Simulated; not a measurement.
# SnO2 (P4_2/mnm): Ga_Sn, q = +1, part 2 of 2

How does the lattice of SnO2 (P4_2/mnm) respond to Ga_Sn at charge +1, and which states lie at the filling edge? The model is a cell of 72 host atoms with 1 Sn taken out and 1 Ga put in.

Plane-wave PAW DFT, r2SCAN; relaxation and single points of a defect supercell at fixed charge in a uniform background.

So far: Set-up; Geometry, r2SCAN.

### 3. Single point

Level of this step: plane-wave PAW DFT, r2SCAN; single point of a charged defect supercell on the structure relaxed with r2SCAN; PAW set soft_1.

Defect states can disperse in a cell of this size, so the energy is taken again at a 2×2×2 shifted mesh, on the relaxed structure. This run also reports how far each state near the gap is spread, and the spin density at the nuclei.

The sampling is now a 2×2×2 shifted mesh.

Contents of qp1_M2.point/input.yaml:

```yaml
crystal:
  checkpoint: "../qp1_M2.relax.run"
  host: checkpoint
total_charge: 1
basis:
  ecutwfc: 500
  xc_grid: 2
hamiltonian:
  xc: r2scan
  pseudopotentials: { kind: paw, paw: { folder: soft_1 } }
kpoints:
  mp_grid: { grid: [2, 2, 2], shift: [0.5, 0.5, 0.5] }
magnetization:
  spin_polarized: true
  initial_magnetization: 2
  spin_locking: { lock_magnetization: hard }
scf:
  occupations: { method: fermi_dirac, width: 0.01 }
  max_iter: 80
output:
  forces: true
  eigenvalues: true
  charged_corrections:
    epsilon: [4.6, 4.6, 4.91]
    static_epsilon: [13.48, 13.48, 10.42]
    defect_position: [0.5, 0.5, 0.666667]
  eigenstates: { localisation: true }
  populations: true
  efg: {}
checkpoint:
  read: "../qp1_M2.relax.run"
  write: "../qp1_M2.point.run"
  compress: false
  write_wavefunctions: false
  write_every: 100000
```

Run with:

```
> dft run input.yaml --threads 8 --pin off --max-ram 15073MiB --backend cpu --events-out ev --progress --plain --runs-dir out
```

Numbers of over 12 decimals in the logs are rounded to 6 here.

Log:

```text
[...]
crystal.checkpoint: the structure is that of <dir>, a `relax` run, at its step 6: its result, under r2scan at a charge of 1 e; 72 atoms read, 0 with a starting moment; crystal.structure_sha256 for this input is
Sn: output.efg is read without spin–orbit coupling, which moves field gradients at and beside such atoms by some per cent and up to a factor of two; PAW files take it under magnetization.noncollinear and magnetization.spin_orbit
[...]
Crystal: 72 atoms, lattice volume = 869.415 Å³
Basis set: ecut = 500 eV, 22119 PW (Γ), exchange–correlation on 144×144×144 points (8 copies of the dense FFT grid, shifted against one another)
Bands: 384, of which v1, the nominal top of the filled ones, is band 311 counted from 1 (310 counted from 0)
Symmetry: 1 space group operations
[...]
k-points: 4 of 8 (time reversal used)
[...]
Stability of the state it starts from, as read at its close in the collinear treatment: not read, because the mixer in use, unlike msr1, does not test its closes by its own steps (another_mixer); its run was given moments
Starting moments: Σ|m| = 2 μB on 72 of 72 sites; this step starts from the density that it was given
[...]
SCF iter  13: F=-169988.879263 eV  HF=-169988.879263 eV  |F-HF|=5.30e-9  |Δ(HF+E_count)|=   1.45e-8  Δρ=8.74e-7 (↑7.65e-7 ↓8.74e-7)  dr2=1.37e-8  dr2_τ=2.36e-10  dr2_m=4.69e-10  M=2.000 μB ∫|m|=2.327 μB  ethr=1.00e-11  ⟨swp⟩=3.0  Hψ=6328  notcnv=0
SCF 1 converged in 13 iterations: F = -169988.879263 eV  dr2 = 1.37e-8
[...]
this state was not tested for a lower state beside it, because the mixer in use, unlike msr1, does not test its closes by its own steps (another_mixer; see scf.mixing.algorithm and scf.lower_state_search)
SCF converged after 13 iterations
Magnetization: 2.0000 μB (312.0000 up, 310.0000 down)
Absolute magnetization: 2.3278 μB (∫|ρ↑−ρ↓|, with the PAW one-centre terms)
[...]
Per-site moments (μB) at R_I (Å): [(-0.00087416, 0.848999), (-0.000926456, 0.850037), (0.021123, 0.849035), [... 69 left out ...]
Free energy (F): -169988.879263 eV
[...]
Internal energy: -169988.878604 eV  (E = F + TS)
E sigma→0 (E₀):  -169988.878934 eV
Entropy (-TS):   -0.000659 eV (-0.009 meV/atom)
Fermi energy:    8.464777 (↑ 10.040936, ↓ 8.405535) eV
[...]
--- Forces (eV/Å), atoms counted from 1 ---
  atom   1  Sn     0.00483645     0.00542236     0.06643239
  atom   2  Sn    -0.01958120    -0.02224656     0.02770067
  [... 15 atoms left out ...]
  atom  18  O      0.01104459     0.01194628     0.07851036
  [... 9 atoms left out ...]
  atom  28  O     -0.01235796     0.03610420     0.00570257
  [... 5 atoms left out ...]
  atom  34  O     -0.03643824     0.01201939    -0.00523286
  atom  35  O      0.01928772     0.02003844     0.00308401
  [... 9 atoms left out ...]
  atom  45  O      0.03647567    -0.01019045     0.00335243
  [... 5 atoms left out ...]
  atom  51  O      0.00996791    -0.03520390    -0.00644085
  [... 4 atoms left out ...]
  atom  56  Sn     0.04838274     0.04952879     0.03583921
  [... 5 atoms left out ...]
  atom  62  Sn    -0.04527108    -0.05179172    -0.03875589
  [... 5 atoms left out ...]
  atom  68  Ga     0.00274880    -0.00461371     0.00366961
  [... 2 atoms left out ...]
  atom  71  O     -0.01199903    -0.01049237    -0.07928095
  [... 1 atom left out ...]
  max |Σ_I F_I| component: 9.61e-4 eV/Å
--- PAW observables at the nuclei: V_zz in 10²¹ V/m², potentials from the cell's mean, atoms counted from 1 ---
  [... 34 lines on atoms farther from the defect left out ...]
  atom  18  O  V_zz =    -3.331102   η = 0.0246   by run symmetry: allowed
            electrostatic potential = -626.477935 V   contact ρ = 2156.820774 e/Å³   contact ρ_s (e/Å³): all electrons +0.191725, valence +0.544885
  [... 18 lines on atoms farther from the defect left out ...]
  atom  28  O  V_zz =    -5.568726   η = 0.4257   by run symmetry: allowed
[...]
atom  34  O  V_zz =    -5.519508   η = 0.4293   by run symmetry: allowed
[...]
atom  35  O  V_zz =    -9.829456   η = 0.1450   by run symmetry: allowed
[...]
atom  45  O  V_zz =    -5.457312   η = 0.4371   by run symmetry: allowed
[...]
atom  51  O  V_zz =    -5.450249   η = 0.4383   by run symmetry: allowed
[...]
atom  56  Sn V_zz =    +6.399046   η = 0.5702   by run symmetry: allowed
[...]
atom  62  Sn V_zz =    +6.400307   η = 0.5699   by run symmetry: allowed
[...]
atom  68  Ga V_zz =    -1.975205   η = 0.9916   by run symmetry: allowed
[...]
atom  71  O  V_zz =    -3.446535   η = 0.0238   by run symmetry: allowed
[...]
F Makov-Payne    = n/a  (the rows are of the electrons' constant alone; dft place-levels tells what screens the charge)
[...]
--- Band table (eV; the first three rows and the last of 8) ---
[...]
[... further k-points left out ...]
--- Löwdin populations: 72 sites ---
  site symbol       q [e]    m [muB]
     0     Sn     12.1320    -0.0047
     1     Sn     12.1354    -0.0051
  [... 15 atoms left out ...]
    17      O      6.7240     0.2247
  [... 9 atoms left out ...]
    27      O      6.7621     0.1500
  [... 5 atoms left out ...]
    33      O      6.7615     0.1516
    34      O      6.8454     0.0255
  [... 9 atoms left out ...]
    44      O      6.7607     0.1535
  [... 5 atoms left out ...]
    50      O      6.7607     0.1537
  [... 4 atoms left out ...]
    55     Sn     12.1320    -0.0110
  [... 5 atoms left out ...]
    61     Sn     12.1320    -0.0110
  [... 5 atoms left out ...]
    67     Ga     11.9023    -0.0240
  [... 2 atoms left out ...]
    70      O      6.7255     0.2211
  [... 1 atom left out ...]
  spilling = 0.004840 (of n_electrons = 622.000000)
```

It took 3.8 min on 8 threads of Arm Neoverse V2, shared host; peak memory 11 GiB.

Under r2SCAN at a 2×2×2 shifted mesh the largest force component on this structure is 0.08 eV/Å.

From eigenstates.tsv, first k-point; energies on the run's zero. The participation number counts the atoms that a state is spread over, of 72; bands count from 0.

| spin | band | energy (eV) | occupation | participation | largest share on | share |
| --- | --- | --- | --- | --- | --- | --- |
| down | 304 | 8.166 | 1.00 | 38.4 | O66 | 0.04 |
| down | 305 | 8.180 | 1.00 | 32.2 | O18 | 0.07 |
| down | 306 | 8.236 | 1.00 | 27.3 | O28 | 0.07 |
| down | 307 | 8.252 | 1.00 | 33.2 | O18 | 0.07 |
| down | 308 | 8.326 | 1.00 | 24.9 | O51 | 0.07 |
| down | 309 | 8.342 | 1.00 | 29.7 | O71 | 0.07 |
| down | 310 | 8.468 | 0.00 | 21.3 | O18 | 0.12 |
| down | 311 | 8.729 | 0.00 | 20.9 | O18 | 0.10 |
| down | 312 | 11.641 | 0.00 | 69.2 | Sn19 | 0.02 |
| down | 313 | 13.139 | 0.00 | 47.3 | Sn20 | 0.04 |
| down | 314 | 13.187 | 0.00 | 46.4 | Sn14 | 0.05 |
| up | 306 | 8.066 | 1.00 | 36.6 | O46 | 0.05 |
| up | 307 | 8.067 | 1.00 | 39.2 | O24 | 0.04 |
| up | 308 | 8.133 | 1.00 | 33.5 | O11 | 0.06 |
| up | 309 | 8.156 | 1.00 | 34.5 | O54 | 0.05 |
| up | 310 | 8.168 | 1.00 | 42.2 | O39 | 0.04 |
| up | 311 | 8.476 | 1.00 | 47.7 | O39 | 0.03 |
| up | 312 | 11.605 | 0.00 | 69.0 | Sn1 | 0.02 |
| up | 313 | 13.103 | 0.00 | 47.3 | Sn20 | 0.04 |
| up | 314 | 13.149 | 0.00 | 46.3 | Sn14 | 0.05 |
| up | 315 | 13.359 | 0.00 | 65.3 | Sn7 | 0.03 |
| up | 316 | 13.845 | 0.00 | 59.9 | Sn55 | 0.03 |

Under r2SCAN at the first k-point of a 2×2×2 shifted mesh, the highest filled state is spin up, spread over 48 of 72 atoms, and the lowest empty one, 0.01 eV below it, is spin down, spread over 21 of 72 atoms.

Valence electrons by atom (Löwdin), nearest atoms first, with the excess over far atoms of the same element, which can also hold differences between inequivalent host sites (the log counts sites from 0):

| atom | distance from the centre (Å) | electrons | excess |
| --- | --- | --- | --- |
| Ga68 | 0.01 | 11.902 | - |
| O18 | 2.00 | 6.724 | -0.122 |
| O28 | 2.00 | 6.762 | -0.084 |
| O45 | 2.00 | 6.761 | -0.085 |
| O71 | 2.00 | 6.725 | -0.120 |
| O34 | 2.01 | 6.761 | -0.084 |
| O51 | 2.01 | 6.761 | -0.085 |
| Sn62 | 3.16 | 12.132 | -0.001 |

The largest moments in the atoms' spheres: O18 0.19, O71 0.19, O51 0.13, O45 0.13, O34 0.13, O28 0.13 μB.

Contact couplings A = (2/3) μ0 ge μB gN μN ρs / (2S h), for each element's most abundant magnetic isotope:

| atom | isotope | distance from the centre (Å) | contact spin density (e/Å³) | A (MHz) |
| --- | --- | --- | --- | --- |
| Sn56 | 119Sn | 3.17 | -0.553 | 68.7 |
| Sn62 | 119Sn | 3.16 | -0.551 | 68.4 |
| Sn7 | 119Sn | 3.71 | -0.490 | 60.8 |
| Sn67 | 119Sn | 3.72 | -0.486 | 60.3 |
| Sn13 | 119Sn | 3.70 | -0.483 | 60.0 |
| Sn61 | 119Sn | 3.70 | -0.480 | 59.6 |
| Sn49 | 119Sn | 3.71 | -0.408 | 50.7 |
| Sn43 | 119Sn | 3.70 | -0.408 | 50.7 |
| Sn31 | 119Sn | 3.70 | -0.406 | 50.4 |
| Sn25 | 119Sn | 3.70 | -0.404 | 50.2 |

From the caveats of place-levels on the r2SCAN run of this state at a 2×2×2 shifted mesh, each cut to its opening words:

- charge +1 (2 μB): it parts from the run at its places by a charge that spreads by about 3.2 Å along one vector (1.7 Å or more is wide), by its potential at epsilon [4.6, 4.6, [...]
- charge +1 (2 μB): its moments are held at its close (magnetization.spin_locking), by a field of 0.011 eV a Bohr magneton, and its energy and levels are of the state that this [...]
- charge +1 (2 μB): flagged: stability check not made

### 4. Results

```yaml
charge: +1
total_moment: 2.00 μB, locked in the input
energy_over_the_lowest_state_of_this_charge_uncorrected: 0.11 eV
energy_gained_in_the_first_finished_relaxation_of_this_state_as_set_up: 1.59 eV, from the randomly displaced start
largest_displacement_from_the_ideal_sites: 0.06 Å
neighbours_of_ga68: O 2.00, O 2.00, O 2.00, O 2.00, O 2.00, O 2.00 Å
move_of_ga68_off_its_site: 0.00 Å
highest_filled_state_at_the_first_k_point: spin up, spread over 48 of 72 atoms
lowest_empty_state_at_the_first_k_point: 0.01 eV below it, spin down, spread over 21 of 72 atoms
largest_moment_in_an_atom_s_sphere: 0.19 μB on O18; 1 other comes within a tenth of that
```

In words: At charge +1 the cell relaxes by 1.59 eV from its start (a figure that depends in part on that start) in its first finished relaxation; after the last one (r2SCAN) atoms stand up to 0.06 Å from the ideal sites; at the first k-point the highest filled state is spread over 48 of 72 atoms and the lowest empty one lies 0.01 eV below it. place-levels (r2SCAN) holds charge +1 at 0 μB (lowest) and 2 μB (0.13 eV over the lowest), and puts (+1/0) at 0.00 eV (with band filling) above the valence top, with a gap of 1.80 eV. Another run of this charge, with another spin or start, lies 0.11 eV lower under r2SCAN at a 2×2×2 shifted mesh, a margin that sampling or further relaxation can turn. The energy fell by 1.585 eV from the randomly displaced start; against the sites as typed, O45 ends farthest off, by 0.06 Å, once the mean shift is taken out. Under r2SCAN the spin or a carrier reads as spread out; as far as it is, those hyperfine couplings shrink as the cell grows and aren't those of a centre alone. What this leaves open: r2SCAN makes the gap too small and tends to spread out bound carriers; spin–orbit coupling, which can matter with heavy atoms, is left out.

[Logs are printed without paths, hosts, clocks, repeated set-up lines and the standing remarks that a program may print on its own settings, such as how far it seeks lower states.]

[Hosts, paths, dates, database ids (printed as entryN), source tags and the programs' standing remarks are cut or masked in the printed files.]

[A defect's name tells the site on which it was built; relaxed atoms can leave that site.]

[For some hosts the program warned that the k-mesh of the response run may be too coarse for force constants and the static dielectric constant; such warnings are not shown here.]
